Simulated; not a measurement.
# Bands by layer and vacuum level of monolayer AlClO, part 2 of 3

Aim: the bands that angle-resolved photoemission would see on monolayer AlClO, and the vacuum level.

DFT, PBEsol, plane-wave PAW, default files, scalar-relativistic.

So far, gap on the k-mesh (eV): step 3 (relaxing the atoms) 5.97.

### 4. Layer-resolved bands, DOS and potential

The main run: bands along the zone's path, the projected DOS and the planar potential.

Contents of input.yaml:

```yaml
crystal:
  lattice:
    - [3.1221368116, 0.0, 0.0]
    - [0.0, 3.6216195242, 0.0]
    - [0.0, 0.0, 19.602]
  atoms:
    - { symbol: Cl, position: [0.5, 0.5, 0.6274805918] }
    - { symbol: Al, position: [0.0, 0.5, 0.5420303339] }
    - { symbol: O, position: [0.0, 0.0, 0.5199475965] }
    - { symbol: O, position: [0.5, 0.5, 0.4800524035] }
    - { symbol: Al, position: [0.5, 0.0, 0.4579696661] }
    - { symbol: Cl, position: [0.0, 0.0, 0.3725194082] }
kpoints:
  mp_grid: { grid: [8, 8, 1] }
scf:
  occupations: { method: fermi_dirac, width: 0.02 }
  n_extra_bands: 8
hamiltonian:
  xc: pbesol
  pseudopotentials: { kind: paw }
output:
  forces: true
  write_potential: true
  volumetric_format: []
  efg: { contact_densities: true }
  dos:
    projected: true
    de: 0.05
    e_range: [-30, 12]
    method: { smearing: { sigma: 0.12, scheme: gaussian } }
  eigenstates:
    kpoints:
      - [0.5, 0.0, 0.0]
      - [0.45833333, 0.0, 0.0]
      - [0.41666667, 0.0, 0.0]
      - [0.375, 0.0, 0.0]
      - [0.33333333, 0.0, 0.0]
      - [0.29166667, 0.0, 0.0]
      # [... 40 more points ...]
      - [0.5, 0.08333333, 0.0]
      - [0.5, 0.04166667, 0.0]
    e_range: [-8.0, 6.0]
    unfold:
      supercell_matrix: [[1, 0, 0], [0, 1, 0], [0, 0, 1]]
      layers:
        axis: 3
        edges: [0.178553, 0.441307, 0.558693, 0.559203, 0.821447]
```

On the command line:

```sh
dft run input.yaml --threads 2 --pin off --max-ram 4096MiB --backend cpu --events-out ev --progress --plain --runs-dir out
```

Numbers of over 12 decimals in the logs are rounded to 6 here.

Log:

```text
[...]
Crystal: 6 atoms, lattice volume = 221.644 Å³
Basis set: ecut = 420 eV, 4279 PW (Γ), exchange–correlation on 48×50×270 points (8 copies of the dense FFT grid, shifted against one another)
Bands: 24, of which v1, the nominal top of the filled ones, is band 16 counted from 1 (15 counted from 0)
Symmetry: 8 space group operations
[...]
k-points: 25 of 64
[...]
SCF iter   1: F=—  HF=-4301.709681 eV  |F-HF|=—  |Δ(HF+E_count)|=         —  Δρ=6.32e-3  dr2=7.49e-2  ethr=1.77e-3  ⟨swp⟩=12.6  Hψ=4758  notcnv=0  defer=1
[...]
SCF iter   7: F=-4301.688075 eV  HF=-4301.688075 eV  |F-HF|=2.83e-9  |Δ(HF+E_count)|=   2.07e-7  Δρ=1.07e-6  dr2=2.77e-9  ethr=3.13e-10  ⟨swp⟩=23.5  Hψ=5716  notcnv=0
SCF 1 converged in 7 iterations: F = -4301.688075 eV  dr2 = 2.77e-9
[...]
NSCF: frozen V_eff on 48 k-points
[...]
SCF converged after 7 iterations
Free energy (F): -4301.688075 eV
[...]
Internal energy: -4301.688075 eV  (E = F + TS)
E sigma→0 (E₀):  -4301.688075 eV
Fermi energy:    -0.178842 eV
[...]
--- Forces (eV/Å), atoms counted from 1 ---
  atom   1  Cl     0.00000000     0.00000000     0.05580010
  atom   2  Al     0.00000000     0.00000000     0.02247109
  atom   3  O      0.00000000     0.00000000    -0.00443901
  atom   4  O      0.00000000     0.00000000     0.00443901
  atom   5  Al     0.00000000     0.00000000    -0.02247109
  atom   6  Cl     0.00000000     0.00000000    -0.05580010
  max |Σ_I F_I| component: 0.00e0 eV/Å
--- PAW observables at the nuclei: V_zz in 10²¹ V/m², potentials from the cell's mean, atoms counted from 1 ---
  atom   1  Cl V_zz =    -9.962912   η = 0.1250   by run symmetry: allowed
            electrostatic potential = -1767.819449 V   contact ρ = 24017.582724 e/Å³
  atom   2  Al V_zz =    -1.907823   η = 0.3467   by run symmetry: allowed
            electrostatic potential = -1218.654421 V   contact ρ = 10037.245235 e/Å³
  atom   3  O  V_zz =    +1.720302   η = 0.9541   by run symmetry: allowed
            electrostatic potential = -612.500148 V   contact ρ = 2141.332813 e/Å³
  atom   4  O  V_zz =    +1.720302   η = 0.9541   by run symmetry: allowed
            electrostatic potential = -612.500148 V   contact ρ = 2141.332813 e/Å³
  atom   5  Al V_zz =    -1.907823   η = 0.3467   by run symmetry: allowed
            electrostatic potential = -1218.654421 V   contact ρ = 10037.245235 e/Å³
  atom   6  Cl V_zz =    -9.962912   η = 0.1250   by run symmetry: allowed
            electrostatic potential = -1767.819449 V   contact ρ = 24017.582724 e/Å³
--- Band table (eV; the first three rows and the last of 25) ---
  k-point 0: bands = [... 12 lower, -3.6440, -3.5764, -3.3941, -3.3765, 2.8000, 3.7114, 4.2118, 4.4813, ... 4 higher]
  k-point 1: bands = [... 12 lower, -3.8396, -3.6315, -3.4265, -3.3675, 3.1150, 3.8715, 4.4706, 4.6032, ... 4 higher]
  k-point 2: bands = [... 12 lower, -4.1658, -3.6980, -3.4409, -3.3488, 3.8360, 4.2509, 4.6307, 5.0706, ... 4 higher]
  k-point 24: bands = [... 12 lower, -4.2208, -4.2208, -3.9644, -3.9644, 4.1178, 4.1178, 4.4381, 4.4381, ... 4 higher]
```

The job ended after 22 s (2 threads of Intel Xeon Platinum 8375C at 2.90GHz (Ice Lake), shared host; peak memory 0.57 GiB).

This step gave:

- free energy: -4301.6881 eV
- Fermi energy: -0.1788 eV
- gap on the k-mesh: 5.974 eV
- zero of energy: valence-band maximum
- share of occupied states in no projected shell: 0.0078 of the occupied states in the window
- ionisation potential, upper face: 7.828 eV
- ionisation potential, lower face: 7.828 eV

A(k,E), total over k along the path and E. Zero: valence-band maximum.

Ten even steps from '0' (0.02 eV⁻¹) to '9' (5.41 eV⁻¹), each cell a mean:
```
431002122221000000000000134444
000000222200000000000000000000
000000010000000000000000000000
000000000000000000000000000000
000000000000000000000000000000
000000000000000000000000000000
000000000000000000000000000000
000000000000000000000000000000
000000000000000000000000000000
000000000000000000000000000000
000000000000000000000000000000
000000000000000000000000000000
110000000000000000000000000011
445555798776655510000000013554
333347978754455586556777875333
333356212465321136677655543333
233331223336765569854555555321
432445443333335652410000001244
002322332100146300041001243100
122221001322332341026765322530
533422222234200014554455310025
775100000122200000000000355336
```
Columns: k along the path (Å⁻¹) from 0 to 3.75 (not evenly spaced); rows upwards: E (eV) from -4.71 to 6.97.

A(k,E), top over k along the path and E. Zero: valence-band maximum.

Ten even steps from '_' (0.00 eV⁻¹) to '@' (2.21 eV⁻¹), each cell a mean:
```
--::..____....::::..::..________________________..--========
____________........________________________________________
____________________________________________________________
____________________________________________________________
____________________________________________________________
____________________________________________________________
____________________________________________________________
____________________________________________________________
____________________________________________________________
____________________________________________________________
____________________________________________________________
____________________________________________________________
::....__________________________________________________..::
++++******++##@@@@%%####********::________________..--****++
::::::::--**%%++**++==------====##========++****####++--::::
::::::..--==..__..::--::........::++::--==========----::::::
....::::--__________..==++========##%%++------::::..........
::::::::::::::..::::::::::::..::--::==..______________..::::
______........::..________..::..______++..______..--::______
____......________..______........____..++==----::....::..__
__..::..____________....__________..::::::==++==::__________
==--::______________..__________________________::----::::==
```
Columns: k along the path (Å⁻¹) from 0 to 3.75 (not evenly spaced); rows upwards: E (eV) from -4.71 to 6.97.

A(k,E), middle over k along the path and E. Zero: valence-band maximum.

Values in eV⁻¹, 12 rows by 16 columns, each cell a mean:
```
0.38 0.11 0.19 0.39 0.44 0.37 0.08 0.02 0.02 0.01 0.02 0.05 0.08 0.27 0.44 0.46
0.01 0.01 0.01 0.11 0.19 0.03 0.01 0.01 0.01 0.01 0.01 0.01 0.01 0.01 0.01 0.01
0.01 0.01 0.01 0.01 0.01 0.01 0.01 0.01 0.01 0.01 0.01 0.01 0.01 0.01 0.01 0.01
0.01 0.01 0.01 0.01 0.01 0.01 0.01 0.01 0.01 0.01 0.01 0.01 0.01 0.01 0.01 0.01
0.01 0.01 0.01 0.01 0.01 0.01 0.01 0.01 0.01 0.01 0.01 0.01 0.01 0.01 0.01 0.01
0.01 0.01 0.01 0.02 0.02 0.02 0.01 0.01 0.01 0.01 0.01 0.01 0.01 0.01 0.01 0.01
0.02 0.02 0.03 0.04 0.05 0.04 0.03 0.03 0.03 0.03 0.03 0.03 0.03 0.03 0.02 0.02
0.17 0.33 0.43 0.69 0.71 0.48 0.42 0.39 0.34 0.36 0.35 0.57 0.55 0.31 0.16 0.14
0.70 0.98 1.13 0.94 1.06 1.70 1.37 0.63 0.82 1.72 1.96 1.64 1.62 1.56 0.80 0.69
0.93 0.73 1.08 1.25 1.08 0.47 0.85 1.79 1.72 0.62 0.23 0.20 0.25 0.60 1.27 1.04
0.67 0.89 0.72 0.54 0.64 1.00 1.13 1.33 1.19 0.49 0.66 1.24 1.01 0.77 0.98 0.66
2.04 1.16 0.76 0.79 0.79 1.09 0.97 0.10 0.11 0.80 0.73 0.27 0.48 0.66 0.50 1.61
```
Columns: k along the path (Å⁻¹) from 0 to 3.75 (not evenly spaced); rows upwards: E (eV) from -4.71 to 6.97.

Peaks of A(k,E) at the labelled points: for each region the eleven nearest the zero at most, each over 6 % of that point's highest, and the highest may be left out; weight and spread sum the levels within three half widths or 0.3 eV, so near peaks share levels. Peaks of the spectral function, the first 40 of 70 rows:

```tsv
point	weight on	E (eV)	A (1/eV)	weight near the peak	rms spread of levels (eV)
X	total	-4.48	6.896	2	0
X	total	-4	6.723	2	0
X	total	-2.18	6.442	2	0
X	total	-1	6.463	2	0
X	total	0	6.438	2	0
X	total	6.92	6.334	2	0
X	top	-4.48	2.092	0.641	0
X	top	-2.18	1.481	0.458	0
X	top	-1	2.054	0.634	0
X	top	0	3.15	0.984	0
X	top	6.92	2.212	0.699	0
X	middle	-4.48	2.703	0.715	0
X	middle	-4	6.286	1.929	0
X	middle	-2.18	3.47	1.08	0
X	middle	-1	2.343	0.728	0
X	middle	6.92	1.887	0.596	0
Γ	total	-3.92	3.234	1	0
Γ	total	-2.88	3.383	1	0
Γ	total	-2.32	3.674	2	0.152
Γ	total	-2.02	3.641	1	0
Γ	total	-0.86	6.888	2	0.003
Γ	total	-0.42	7.172	4	0.115
Γ	total	-0.22	7.61	4	0.115
Γ	total	5.98	3.27	1	0
Γ	total	6.9	3.417	1	0
Γ	top	-2.88	1.027	0.312	0
Γ	top	-2.32	0.736	0.293	0.138
Γ	top	-2.02	0.384	0.087	0
Γ	top	-0.86	1.543	0.415	0.002
Γ	top	-0.42	3.148	1.801	0.117
Γ	top	-0.22	3.344	1.801	0.117
Γ	top	5.98	1.019	0.312	0
Γ	top	6.9	1.072	0.316	0
Γ	middle	-3.92	3.067	0.959	0
Γ	middle	-2.88	1.321	0.374	0
Γ	middle	-2.32	2.191	1.409	0.149
Γ	middle	-2.02	2.865	0.825	0
Γ	middle	-0.86	3.795	1.169	0.002
Γ	middle	-0.4	0.891	0.397	0.099
Γ	middle	-0.22	0.918	0.397	0.099
```

The DOS has structure finer than the step of the table below, so its rows give means over 1 eV, whole bins alone (the curve runs from -20.8 to 9.27 eV). Peaks (eV: height): total -3.1: 5.19, -1.7: 6.61, -0.8: 9.75, 8.6: 5.23; Cl 3p -3.1: 2.00, -1.7: 3.05, -0.8: 6.66; O 2p -6.1: 2.15, -3.1: 2.34, -1.7: 3.14, -0.8: 2.76; Al 3p -17.4: 0.497, -13.6: 0.629, -3.1: 0.552, 8.6: 1.47; Al 3s -6.2: 0.445, 7.0: 0.981, 7.5: 1.33, 8.4: 0.930.

DOS against E, zero at the valence-band maximum; means over each step; values in states/eV/cell:

```tsv
E (eV)	total	Cl 3p	O 2p	Al 3p	Al 3s	Cl 3s	O 2s
-20	0	0	0	0	0	0	0
-19	0.572	0.00152	0.00396	0.113	0.104	0.00297	0.345
-18	1.41	0.00188	0.0124	0.319	0.102	0.00256	0.968
-17	1.82	5.4e-4	0.00851	0.286	0.0275	9.1e-4	1.49
-16	0.202	7.5e-6	2.8e-4	0.0114	6.6e-4	2.0e-5	0.189
-15	0	0	0	0	0	0	0
-14	1.68	0.0104	0.00684	0.231	0.0765	1.33	0.0167
-13	2.32	0.0155	0.00451	0.236	0.0314	2.01	0.0267
-12	0	0	0	0	0	0	0
-11	0	0	0	0	0	0	0
-10	0	0	0	0	0	0	0
-9	0	0	0	0	0	0	0
-8	0	0	0	0	0	0	0
-7	0.480	0.0224	0.336	0.0169	0.0983	0.00133	0.00292
-6	1.97	0.100	1.38	0.132	0.267	0.0341	0.0449
-5	2.10	0.382	1.18	0.259	0.131	0.0792	0.0469
-4	2.88	0.790	1.47	0.356	0.138	0.0413	0.0542
-3	2.75	1.02	1.28	0.275	0.0628	0.0293	0.0447
-2	5.09	2.47	2.17	0.287	0.0418	0.0433	0.0245
-1	6.63	4.11	2.30	0.113	0.0144	0.0151	0.0129
0	2.09	1.84	0.201	0.0296	0.00120	0.00127	3.9e-4
1	0	0	0	0	0	0	0
2	0	0	0	0	0	0	0
3	0	0	0	0	0	0	0
4	0	0	0	0	0	0	0
5	0	0	0	0	0	0	0
6	0.126	0.0148	0.00167	0.0106	0.0579	0.00983	0.0177
7	1.85	0.242	0.0933	0.220	0.699	0.0409	0.0936
8	4.22	0.282	0.136	1.07	0.692	0.0948	0.209
```

This run's widths, added to any smearing of the DOS itself: Gaussian 0.45 eV, Lorentzian 0.1 eV. The intensity by binding energy, zero at the valence-band maximum; values in % of the maximum within 13 eV:

```tsv
binding energy (eV)	40.8 eV	150 eV	1486.7 eV	8047.8 eV
-1	0.831	0.954	0.622	0.130
0	10.3	27.4	20.2	3.38
1	98.2	94.1	55.5	9.90
2	87.5	66.5	36.7	8.14
3	52.1	34.5	19.1	5.41
4	60.2	33.9	17.9	6.29
5	50.4	25.4	15.3	8.03
6	55.3	22.2	10.6	5.93
7	14.8	5.82	2.74	1.51
8	0.673	0.361	0.281	0.176
9	0.342	0.227	0.259	0.191
10	0.249	0.206	0.337	0.282
11	0.245	0.265	0.598	0.546
12	0.456	0.653	1.88	1.82
13	20.9	34.7	112	112
14	10.6	17.1	54.1	53.8
15	0.418	0.656	1.66	1.45
16	1.59	2.89	4.98	2.69
17	17.6	32.1	53.1	26.6
18	12.3	21.5	35.7	18.2
19	5.03	8.57	14.8	7.87
20	0.188	0.302	0.519	0.296
```

Maxima picked by a test of local sharpness, so broad peaks and shoulders can be missing; peaks within 0.45 eV of a curve's cut are left out. Valence peaks, by row:

```tsv
photon energy (eV)	binding energy (eV)	height (% of the maximum within 13 eV)	main shell	its share (%)
40.8	17.3	20.51	O 2s	92.03
40.8	13.4	29.74	Cl 3s	91.88
40.8	6.105	57.94	O 2p	95.2
40.8	4.805	56.64	O 2p	92.67
40.8	3.705	63.43	O 2p	93.4
40.8	1.705	100	O 2p	93.11
40.8	1.055	98.75	O 2p	90.14
150	17.3	37.05	O 2s	96.08
150	13.4	48.96	Cl 3s	93.88
150	6.105	23.22	O 2p	78.84
150	4.755	29.92	O 2p	57.96
150	3.255	39.46	O 2p	47.08
150	1.755	71.49	Cl 3p	54.62
150	0.8549	100	Cl 3p	71.65
1487	17.3	61.08	O 2s	97.73
1487	13.4	156.4	Cl 3s	97.58
1487	6.155	11.27	Al 3s	35.92
1487	4.755	17.85	Cl 3p	37.51
1487	4.155	18.18	Cl 3p	51.13
1487	3.205	21.39	Cl 3p	67.23
1487	1.855	37.48	Cl 3p	82.02
1487	0.8049	61.88	Cl 3p	92.29
8048	17.3	30.59	O 2s	97.29
8048	13.4	156	Cl 3s	98.73
8048	6.155	6.385	Al 3s	49.72
8048	4.855	8.806	Cl 3s	57.04
8048	2.155	8.321	Cl 3p	53.8
8048	0.8049	10.93	Cl 3p	85.58
```

From the valence-band maximum. Table of planar mean, electrostatic potential by z:

z (Å), planar mean, electrostatic potential (eV) and a bar from the least value:
```
      0.0       7.83 ##############################
      0.5       7.83 ##############################
      1.0       7.83 ##############################
      1.5       7.83 ##############################
      2.0       7.83 ##############################
      2.5       7.83 ##############################
      3.0       7.83 ##############################
      3.5       7.83 ##############################
      4.0       7.83 ##############################
      4.5       7.83 ##############################
      5.0       7.81 ##############################
      5.5       7.75 ##############################
      6.0       7.38 #############################
      6.5       5.16 #########################
      7.0      -1.30 ############
      7.5      -2.73 #########
      8.0       1.04 #################
      8.5      -0.45 ##############
      9.0      -4.32 ######
      9.5      -7.21 
     10.0      -7.32 
     10.5      -5.29 ####
     11.0      -0.93 #############
     11.5       1.27 #################
     12.0      -2.15 ##########
     12.5      -2.25 ##########
     13.0       3.98 ######################
     13.5       7.20 #############################
     14.0       7.72 ##############################
     14.5       7.81 ##############################
     15.0       7.82 ##############################
     15.5       7.83 ##############################
     16.0       7.83 ##############################
     16.5       7.83 ##############################
     17.0       7.83 ##############################
     17.5       7.83 ##############################
     18.0       7.83 ##############################
     18.5       7.83 ##############################
     19.0       7.83 ##############################
```

The intensity has structure finer than the step of the table below, so its rows give means over 1 eV, whole bins alone (the curve runs from -20.8 to 1.47 eV). Peaks (eV: height): Cl K-beta -0.8: 99.7; Cl K-beta, E along x -0.8: 74.5; Cl K-beta, E along y -0.5: 152; Cl K-beta, E along z -1.1: 99.6; Cl L2,3 -13.4: 99.7.

Shapes are the site's partial DOS without matrix elements, which overweights lines from ligand s bands. The intensity by emission energy less the core level's binding energy, zero at the valence-band maximum; means over each step; 7 of 14 lines; values in % of the unpolarised maximum:

```tsv
emission energy less the core level's binding energy (eV)	Cl K-beta	Cl K-beta, E along x	Cl K-beta, E along y	Cl K-beta, E along z	Cl L2,3	Al K-beta	Al K-beta, E along x
-20	0.104	0.101	0.0940	0.116	0.0386	4.99	4.32
-19	0.143	0.129	0.105	0.195	0.139	34.7	29.1
-18	0.168	0.160	0.121	0.222	0.159	83.1	84.0
-17	0.163	0.162	0.136	0.190	0.156	70.5	70.2
-16	0.175	0.177	0.152	0.196	0.252	14.2	12.4
-15	0.225	0.227	0.176	0.271	0.908	8.33	7.10
-14	0.475	0.483	0.218	0.725	42.6	57.6	43.7
-13	0.582	0.613	0.264	0.868	63.0	61.5	96.1
-12	0.371	0.386	0.288	0.439	1.76	7.51	12.1
-11	0.412	0.438	0.347	0.452	0.305	2.63	3.30
-10	0.522	0.565	0.432	0.569	0.144	1.90	2.09
-9	0.706	0.788	0.556	0.776	0.0875	1.97	1.94
-8	1.07	1.28	0.760	1.18	0.0652	3.00	2.48
-7	2.29	3.13	1.23	2.52	0.170	11.3	5.90
-6	5.02	5.69	1.99	7.39	1.09	37.3	20.0
-5	12.8	17.0	3.63	17.8	2.45	70.4	79.3
-4	23.6	39.0	8.66	23.2	1.45	96.7	113
-3	34.7	49.6	17.9	36.5	1.09	82.6	89.2
-2	61.2	49.2	52.6	81.7	1.28	70.8	48.2
-1	90.9	65.7	118	89.3	0.511	36.7	35.6
0	52.7	40.2	91.8	26.1	0.0946	12.8	19.7
```

Window up to 9.3 eV. Shell moments, by row:

```tsv
element	shell	occupied states an atom	centre of occupied part (eV)	rms width of occupied part (eV)	centre up to the window's top (eV)	rms width up to the window's top (eV)
Cl	3s	1.795	-12.76	2.444	-11.58	5.362
Cl	3p	5.382	-1.709	1.49	-1.134	2.7
Al	3s	0.5486	-8.695	5.726	1.257	8.791
Al	3p	1.333	-9.142	6.51	-1.25	9.94
O	2s	1.631	-16.48	3.557	-13.56	8.605
O	2p	5.176	-3.222	2.036	-2.874	2.797
```

Shapes are the site's partial DOS without matrix elements, which overweights lines from ligand s bands. Emission peaks, by row, the first 40 of 45 rows:

```tsv
line	energy (eV)	height (%)
Cl K-beta	-0.8049	100
Cl K-beta, E along x	-3.155	50.99
Cl K-beta, E along x	-2.255	52.81
Cl K-beta, E along x	-0.8049	74.57
Cl K-beta, E along y	-0.5549	152
Cl K-beta, E along z	-1.155	99.68
Cl L2,3	-13.4	100
Al K-beta	-17.45	99.55
Al K-beta	-13.5	99.75
Al K-beta	-3.755	100
Al K-beta	-2.205	79.71
Al K-beta, E along x	-17.5	103.8
Al K-beta, E along x	-13.2	131.1
Al K-beta, E along x	-3.705	121.9
Al K-beta, E along x	-0.9049	37.7
Al K-beta, E along y	-17.4	170.4
Al K-beta, E along y	-5.905	81.07
Al K-beta, E along y	-3.555	85.54
Al K-beta, E along y	-1.955	94.1
Al K-beta, E along z	-18.6	52.09
Al K-beta, E along z	-13.65	199.9
Al K-beta, E along z	-4.405	113
Al K-beta, E along z	-2.255	99.56
Al L2,3	-18.7	49.87
Al L2,3	-13.65	45.1
Al L2,3	-6.205	100
Al L2,3	-4.805	49.47
Al L2,3	-4.255	52.48
Al L2,3	-2.405	20.99
Al L2,3	-0.8549	5.971
O K	-6.105	57.71
O K	-4.755	56.09
O K	-3.705	64.54
O K	-1.655	100
O K, E along x	-6.305	39.16
O K, E along x	-3.805	78.97
O K, E along x	-1.655	127.9
O K, E along y	-6.055	121.4
O K, E along y	-4.905	44.52
O K, E along y	-3.255	50.72
```

(Continued in part 3 of 3.)

[Logs are printed without paths, hosts, clocks, repeated set-up lines and the standing remarks that a program may print on its own settings, such as how far it seeks lower states.]

[Hosts, paths, dates, database ids (printed as entryN), source tags and the programs' standing remarks are cut or masked in the printed files.]

[Maps of the electrostatic potential energy from the program leave out the sawtooth potential of an applied field or a dipole correction, so their vacuum need not be flat; work functions include it.]
